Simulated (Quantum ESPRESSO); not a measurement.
# Carriers in GaN

Aim: where do the bands of GaN have their extrema, how heavy are electrons and holes, and what Seebeck coefficient follows?

Program: Quantum ESPRESSO 7.5. Level of theory: DFT LDA, scalar-relativistic, plane waves, PseudoDojo norm-conserving pseudopotentials. Results are calculated unless marked as measured.

## 1. The structure

It takes space group F-43m (No. 216, cubic). Conventional cell: a = 4.507 Å, b = 4.507 Å, c = 4.507 Å, α = 90.00°, β = 90.00°, γ = 90.00°. Ga has 4 N at 1.95 Å nearest. Nearest to N lie 4 Ga at 1.95 Å. Farther neighbours and most contacts between anions are not listed.

## 2. A first look on a coarse mesh

A cheap first run: it tells metal from semiconductor and sets the mesh and the occupations of what follows.

File probe.in:

```
&CONTROL
  calculation = 'scf'
  prefix      = 'x'
  outdir      = './tmp'
  pseudo_dir  = './pseudo'
  tprnfor     = .true.
  tstress     = .true.
  verbosity   = 'high'
/
&SYSTEM
  ibrav       = 0
  nat         = 2
  ntyp        = 2
  ecutwfc     = 84.0
  occupations = 'smearing'
  smearing    = 'gaussian'
  degauss     = 0.01
/
&ELECTRONS
  conv_thr         = 1.0d-07
  mixing_beta      = 0.7
  electron_maxstep = 100
/
ATOMIC_SPECIES
 Ga     69.7230  Ga.upf
 N      14.0070  N.upf
CELL_PARAMETERS angstrom
     0.000000000    2.253501000    2.253501000
     2.253501000    0.000000000    2.253501000
     2.253501000    2.253501000    0.000000000
ATOMIC_POSITIONS crystal
 Ga     0.000000000   0.000000000   0.000000000
 N      0.750000000   0.750000000   0.750000000
K_POINTS automatic
 8 8 8 0 0 0
```

Run with:

```
$ OMP_NUM_THREADS=1 mpirun -n 4 pw.x -nk 4 -in probe.in > probe.out
```

What it wrote:

```text
Program PWSCF v.7.5

     This program is part of the open-source Quantum ESPRESSO suite
     for quantum simulation of materials; please cite
         "P. Giannozzi et al., J. Phys.:Condens. Matter 21 395502 (2009);
         "P. Giannozzi et al., J. Phys.:Condens. Matter 29 465901 (2017);
         "P. Giannozzi et al., J. Chem. Phys. 152 154105 (2020);
     in publications or presentations arising from this work. More details at

     Message from routine setup:
     using ibrav=0 with symmetry is DISCOURAGED, use correct ibrav instead

     G-vector sticks info
     --------------------
     sticks:   dense  smooth     PW     G-vecs:    dense   smooth      PW
     Sum         847     847    253                16145    16145    2733

     Using Slab Decomposition

     bravais-lattice index     =            0
     lattice parameter (alat)  =       6.0224  a.u.
     unit-cell volume          =     154.4542 (a.u.)^3
     number of atoms/cell      =            2
     number of atomic types    =            2
     number of electrons       =        18.00
     number of Kohn-Sham states=           13
     kinetic-energy cutoff     =      84.0000  Ry
     charge density cutoff     =     336.0000  Ry
     scf convergence threshold =      1.0E-07
     mixing beta               =       0.7000
     number of iterations used =            8  plain     mixing
     Exchange-correlation= SLA  PW   NOGX NOGC
                           (   1   4   0   0   0   0   0)

     celldm(1)=   6.022428  celldm(2)=   0.000000  celldm(3)=   0.000000
     celldm(4)=   0.000000  celldm(5)=   0.000000  celldm(6)=   0.000000

     crystal axes: (cart. coord. in units of alat)
               a(1) = (   0.000000   0.707107   0.707107 )
               a(2) = (   0.707107   0.000000   0.707107 )
               a(3) = (   0.707107   0.707107   0.000000 )

     reciprocal axes: (cart. coord. in units 2 pi/alat)
               b(1) = ( -0.707107  0.707107  0.707107 )
               b(2) = (  0.707107 -0.707107  0.707107 )
               b(3) = (  0.707107  0.707107 -0.707107 )

     PseudoPot. # 1 for Ga read from file:
     ./pseudo/Ga.upf
     Pseudo is Norm-conserving + core correction, Zval = 13.0
     Using radial grid of 1858 points,  6 beta functions with:
                l(1) =   0
                l(2) =   0
                l(3) =   1
                l(4) =   1
                l(5) =   2
                l(6) =   2

     PseudoPot. # 2 for N  read from file:
     ./pseudo/N.upf
     Pseudo is Norm-conserving + core correction, Zval =  5.0
     Using radial grid of 1058 points,  4 beta functions with:
                l(1) =   0
                l(2) =   0
                l(3) =   1
                l(4) =   1

     atomic species   valence    mass     pseudopotential
     Ga               13.00    69.72300     Ga( 1.00)
     N                 5.00    14.00700     N ( 1.00)

     24 Sym. Ops. (no inversion) found

                                    s                        frac. trans.

      isym =  1     identity

 cryst.   s( 1) = (     1          0          0      )
                  (     0          1          0      )
                  (     0          0          1      )

 cart.    s( 1) = (  1.0000000 -0.0000000  0.0000000 )
                  ( -0.0000000  1.0000000  0.0000000 )
                  ( -0.0000000  0.0000000  1.0000000 )

      isym =  2     180 deg rotation - cart. axis [0,0,1]

 cryst.   s( 2) = (     0          1         -1      )
                  (     1          0         -1      )
                  (     0          0         -1      )

 cart.    s( 2) = ( -1.0000000  0.0000000  0.0000000 )
                  (  0.0000000 -1.0000000  0.0000000 )
                  (  0.0000000 -0.0000000  1.0000000 )

      isym =  3     180 deg rotation - cart. axis [0,1,0]

 cryst.   s( 3) = (     0         -1          1      )
                  (     0         -1          0      )
                  (     1         -1          0      )

 cart.    s( 3) = ( -1.0000000 -0.0000000 -0.0000000 )
                  (  0.0000000  1.0000000 -0.0000000 )
                  (  0.0000000  0.0000000 -1.0000000 )

      isym =  4     180 deg rotation - cart. axis [1,0,0]

 cryst.   s( 4) = (    -1          0          0      )
                  (    -1          0          1      )
                  (    -1          1          0      )

 cart.    s( 4) = (  1.0000000  0.0000000 -0.0000000 )
                  ( -0.0000000 -1.0000000 -0.0000000 )
                  ( -0.0000000 -0.0000000 -1.0000000 )

      isym =  5     120 deg rotation - cart. axis [-1,-1,-1]

 cryst.   s( 5) = (     0          0          1      )
[...]
cart.    s( 5) = (  0.0000000  1.0000000 -0.0000000 )
[...]
isym =  6     120 deg rotation - cart. axis [-1,1,1]

 cryst.   s( 6) = (     1         -1          0      )
[...]
cart.    s( 6) = ( -0.0000000 -1.0000000 -0.0000000 )
[...]
isym =  7     120 deg rotation - cart. axis [1,1,-1]

 cryst.   s( 7) = (    -1          1          0      )
[...]
cart.    s( 7) = ( -0.0000000  1.0000000  0.0000000 )
[...]
isym =  8     120 deg rotation - cart. axis [1,-1,1]

 cryst.   s( 8) = (     0          0         -1      )
[...]
cart.    s( 8) = (  0.0000000 -1.0000000  0.0000000 )
[...]
isym =  9     120 deg rotation - cart. axis [1,1,1]

 cryst.   s( 9) = (     0          1          0      )
[...]
cart.    s( 9) = ( -0.0000000  0.0000000  1.0000000 )
[...]
isym = 10     120 deg rotation - cart. axis [-1,1,-1]

 cryst.   s(10) = (    -1          0          1      )
[...]
cart.    s(10) = (  0.0000000 -0.0000000  1.0000000 )
[...]
isym = 11     120 deg rotation - cart. axis [1,-1,-1]

 cryst.   s(11) = (     1          0         -1      )
[...]
cart.    s(11) = (  0.0000000  0.0000000 -1.0000000 )
[...]
isym = 12     120 deg rotation - cart. axis [-1,-1,1]

 cryst.   s(12) = (     0         -1          0      )
[...]
cart.    s(12) = ( -0.0000000 -0.0000000 -1.0000000 )
[...]
isym = 13     inv. 180 deg rotation - cart. axis [1,1,0]

 cryst.   s(13) = (     1          0         -1      )
[...]
cart.    s(13) = (  0.0000000 -1.0000000  0.0000000 )
[...]
occupation numbers
[...]
k =-0.0884-0.2652 0.2652 (  2004 PWs)   bands (ev):

[...]
occupation numbers
[...]
k = 0.0000-0.1768 0.1768 (  2015 PWs)   bands (ev):

[...]
occupation numbers
[...]
k = 0.3536 0.0000 0.0000 (  2020 PWs)   bands (ev):

[...]
occupation numbers
[...]
k = 0.4419 0.0884-0.0884 (  2011 PWs)   bands (ev):

[...]
occupation numbers
[...]
k =-0.1768-0.5303 0.5303 (  2008 PWs)   bands (ev):

[...]
occupation numbers
[...]
k =-0.0884-0.4419 0.4419 (  2009 PWs)   bands (ev):

[...]
occupation numbers
[...]
k = 0.0000-0.3536 0.3536 (  2005 PWs)   bands (ev):

[...]
k = 0.5303-0.0000 0.0000 (  2004 PWs)   bands (ev):

[...]
k =-0.0884-0.6187 0.6187 (  2021 PWs)   bands (ev):

[...]
k = 0.0000-0.5303 0.5303 (  2033 PWs)   bands (ev):

[...]
k =-0.7071 0.0000 0.0000 (  2044 PWs)   bands (ev):

[...]
k = 0.3536 0.1768 0.0000 (  2016 PWs)   bands (ev):

[...]
occupation numbers
[...]
k =-0.2652-0.4419 0.6187 (  2011 PWs)   bands (ev):

[...]
occupation numbers
[...]
k =-0.1768-0.3536 0.5303 (  2010 PWs)   bands (ev):

[...]
occupation numbers
[...]
k =-0.1768-0.5303 0.7071 (  1996 PWs)   bands (ev):

[...]
occupation numbers
[...]
k =-0.0884-0.4419 0.6187 (  2007 PWs)   bands (ev):

    -4.6303  -3.2944  -3.2287  -3.1322  -3.0758  -1.0846   4.3002   6.3249
     7.5728  15.8962  18.0223  20.3824  22.1319

     occupation numbers
     1.0000   1.0000   1.0000   1.0000   1.0000   1.0000   1.0000   1.0000
     1.0000   0.0000   0.0000   0.0000   0.0000

          k = 0.0000-0.3536 0.5303 (  2014 PWs)   bands (ev):

    -4.6437  -3.3023  -3.2351  -3.1283  -3.0968  -1.2109   4.3926   6.1549
     8.0183  16.6588  17.7272  19.8497  22.1602

     occupation numbers
     1.0000   1.0000   1.0000   1.0000   1.0000   1.0000   1.0000   1.0000
     1.0000   0.0000   0.0000   0.0000   0.0000

          k =-0.7071 0.1768-0.0000 (  2012 PWs)   bands (ev):

    -4.6200  -3.3104  -3.1888  -3.1182  -3.0551  -1.0362   4.1994   6.9827
     7.0102  14.7360  17.5383  21.5022  22.3466

     occupation numbers
     1.0000   1.0000   1.0000   1.0000   1.0000   1.0000   1.0000   1.0000
     1.0000   0.0000   0.0000   0.0000   0.0000

          k =-0.7071 0.3536 0.0000 (  1984 PWs)   bands (ev):

    -4.6157  -3.2765  -3.2500  -3.0983  -3.0983  -0.8942   4.4477   6.4891
     6.5457  16.3641  18.4564  20.4041  21.1615

     occupation numbers
     1.0000   1.0000   1.0000   1.0000   1.0000   1.0000   1.0000   1.0000
     1.0000   0.0000   0.0000   0.0000   0.0000

     the Fermi energy is    11.2211 ev

!    total energy              =    -173.54813304 Ry
     estimated scf accuracy    <       0.00000008 Ry
     smearing contrib. (-TS)   =      -0.00000000 Ry
     internal energy E=F+TS    =    -173.54813304 Ry

     The total energy is F=E-TS. E is the sum of the following terms:
     one-electron contribution =     -53.09970564 Ry
     hartree contribution      =      43.54677550 Ry
     xc contribution           =     -47.32090611 Ry
     ewald contribution        =    -116.67429679 Ry

     convergence has been achieved in   7 iterations

     Forces acting on atoms (cartesian axes, Ry/au):

     atom    1 type  1   force =    -0.00000000   -0.00000000    0.00000000
     atom    2 type  2   force =     0.00000000    0.00000000   -0.00000000
     The non-local contrib.  to forces
     atom    1 type  1   force =    -0.00000000    0.00000000   -0.00000000
     atom    2 type  2   force =     0.00000000   -0.00000000    0.00000000
     The ionic contribution  to forces
     atom    1 type  1   force =     0.00000000    0.00000000    0.00000000
     atom    2 type  2   force =    -0.00000000    0.00000000    0.00000000
     The local contribution  to forces
     atom    1 type  1   force =     0.00000000   -0.00000000   -0.00000000
     atom    2 type  2   force =    -0.00000000   -0.00000000   -0.00000000
     The core correction contribution to forces
     atom    1 type  1   force =     0.00000000    0.00000000   -0.00000000
     atom    2 type  2   force =     0.00000000   -0.00000000   -0.00000000
     The Hubbard contrib.    to forces
     atom    1 type  1   force =     0.00000000    0.00000000    0.00000000
     atom    2 type  2   force =     0.00000000    0.00000000    0.00000000
     The SCF correction term to forces
     atom    1 type  1   force =     0.00000000    0.00000000    0.00000000
     atom    2 type  2   force =    -0.00000000   -0.00000000   -0.00000000

     Total force =     0.000000     Total SCF correction =     0.000000

     Computing stress (Cartesian axis) and pressure

          total   stress  (Ry/bohr**3)                   (kbar)     P=      -69.49
  -0.00047235   0.00000000   0.00000000          -69.49        0.00        0.00
   0.00000000  -0.00047235  -0.00000000            0.00      -69.49       -0.00
   0.00000000  -0.00000000  -0.00047235            0.00       -0.00      -69.49

     kinetic stress (kbar)  88806.83     -0.00      0.00
                                0.00  88806.83      0.00
                                0.00      0.00  88806.83

     local   stress (kbar)   4724.57     -0.00     -0.00
                               -0.00   4724.57     -0.00
                               -0.00     -0.00   4724.57

     nonloc. stress (kbar) -59895.13      0.00     -0.00
                                0.00 -59895.13     -0.00
                               -0.00     -0.00 -59895.13

     hartree stress (kbar)  13824.92     -0.00      0.00
                               -0.00  13824.92      0.00
                                0.00      0.00  13824.92

     exc-cor stress (kbar)  12927.43      0.00      0.00
                                0.00  12927.43      0.00
                                0.00      0.00  12927.43

     corecor stress (kbar) -23417.18     -0.00     -0.00
                               -0.00 -23417.18     -0.00
                               -0.00     -0.00 -23417.18

     ewald   stress (kbar) -37040.92      0.00      0.00
                                0.00 -37040.92      0.00
                                0.00      0.00 -37040.92

     hubbard stress (kbar)      0.00      0.00      0.00
                                0.00      0.00      0.00
                                0.00      0.00      0.00

     DFT-D   stress (kbar)      0.00      0.00      0.00
[...]
XDM     stress (kbar)      0.00      0.00      0.00
[...]
dft-nl  stress (kbar)      0.00      0.00      0.00
                                0.00      0.00      0.00
                                0.00      0.00      0.00

     TS-vdW  stress (kbar)      0.00      0.00      0.00
                                0.00      0.00      0.00
                                0.00      0.00      0.00

     MDB     stress (kbar)      0.00      0.00      0.00
                                0.00      0.00      0.00
                                0.00      0.00      0.00

     3D-RISM stress (kbar)      0.00      0.00      0.00
                                0.00      0.00      0.00
                                0.00      0.00      0.00

     Writing all to output data dir ./tmp/x.save/ :
     XML data file, charge density, pseudopotentials, collected wavefunctions

   JOB DONE.
```

It took 3.5 s on 4 MPI ranks of Arm Neoverse V1, shared host; peak memory 0.08 GiB.

This step gave:

| Item | Value |
| --- | --- |
| free energy | -2361.2426 eV |
| energy per atom | -1180.6213 eV |
| volume per atom | 11.44 Å³ |
| pressure | -6.949 GPa |
| gap on the ground-state mesh | 1.769 eV |

The cell starts stretched (-6.9 GPa), and the mesh shows a gap of 1.77 eV.

[end of part 1 of 5]

[Launcher and loader lines and one remark on files are left out of these logs.]

[Logs are printed without paths, hosts, clocks, repeated set-up lines and the standing remarks that a program may print on its own settings, such as how far it seeks lower states.]

[Hosts, paths, dates, database ids (printed as entryN), source tags and the programs' standing remarks are cut or masked in the printed files.]
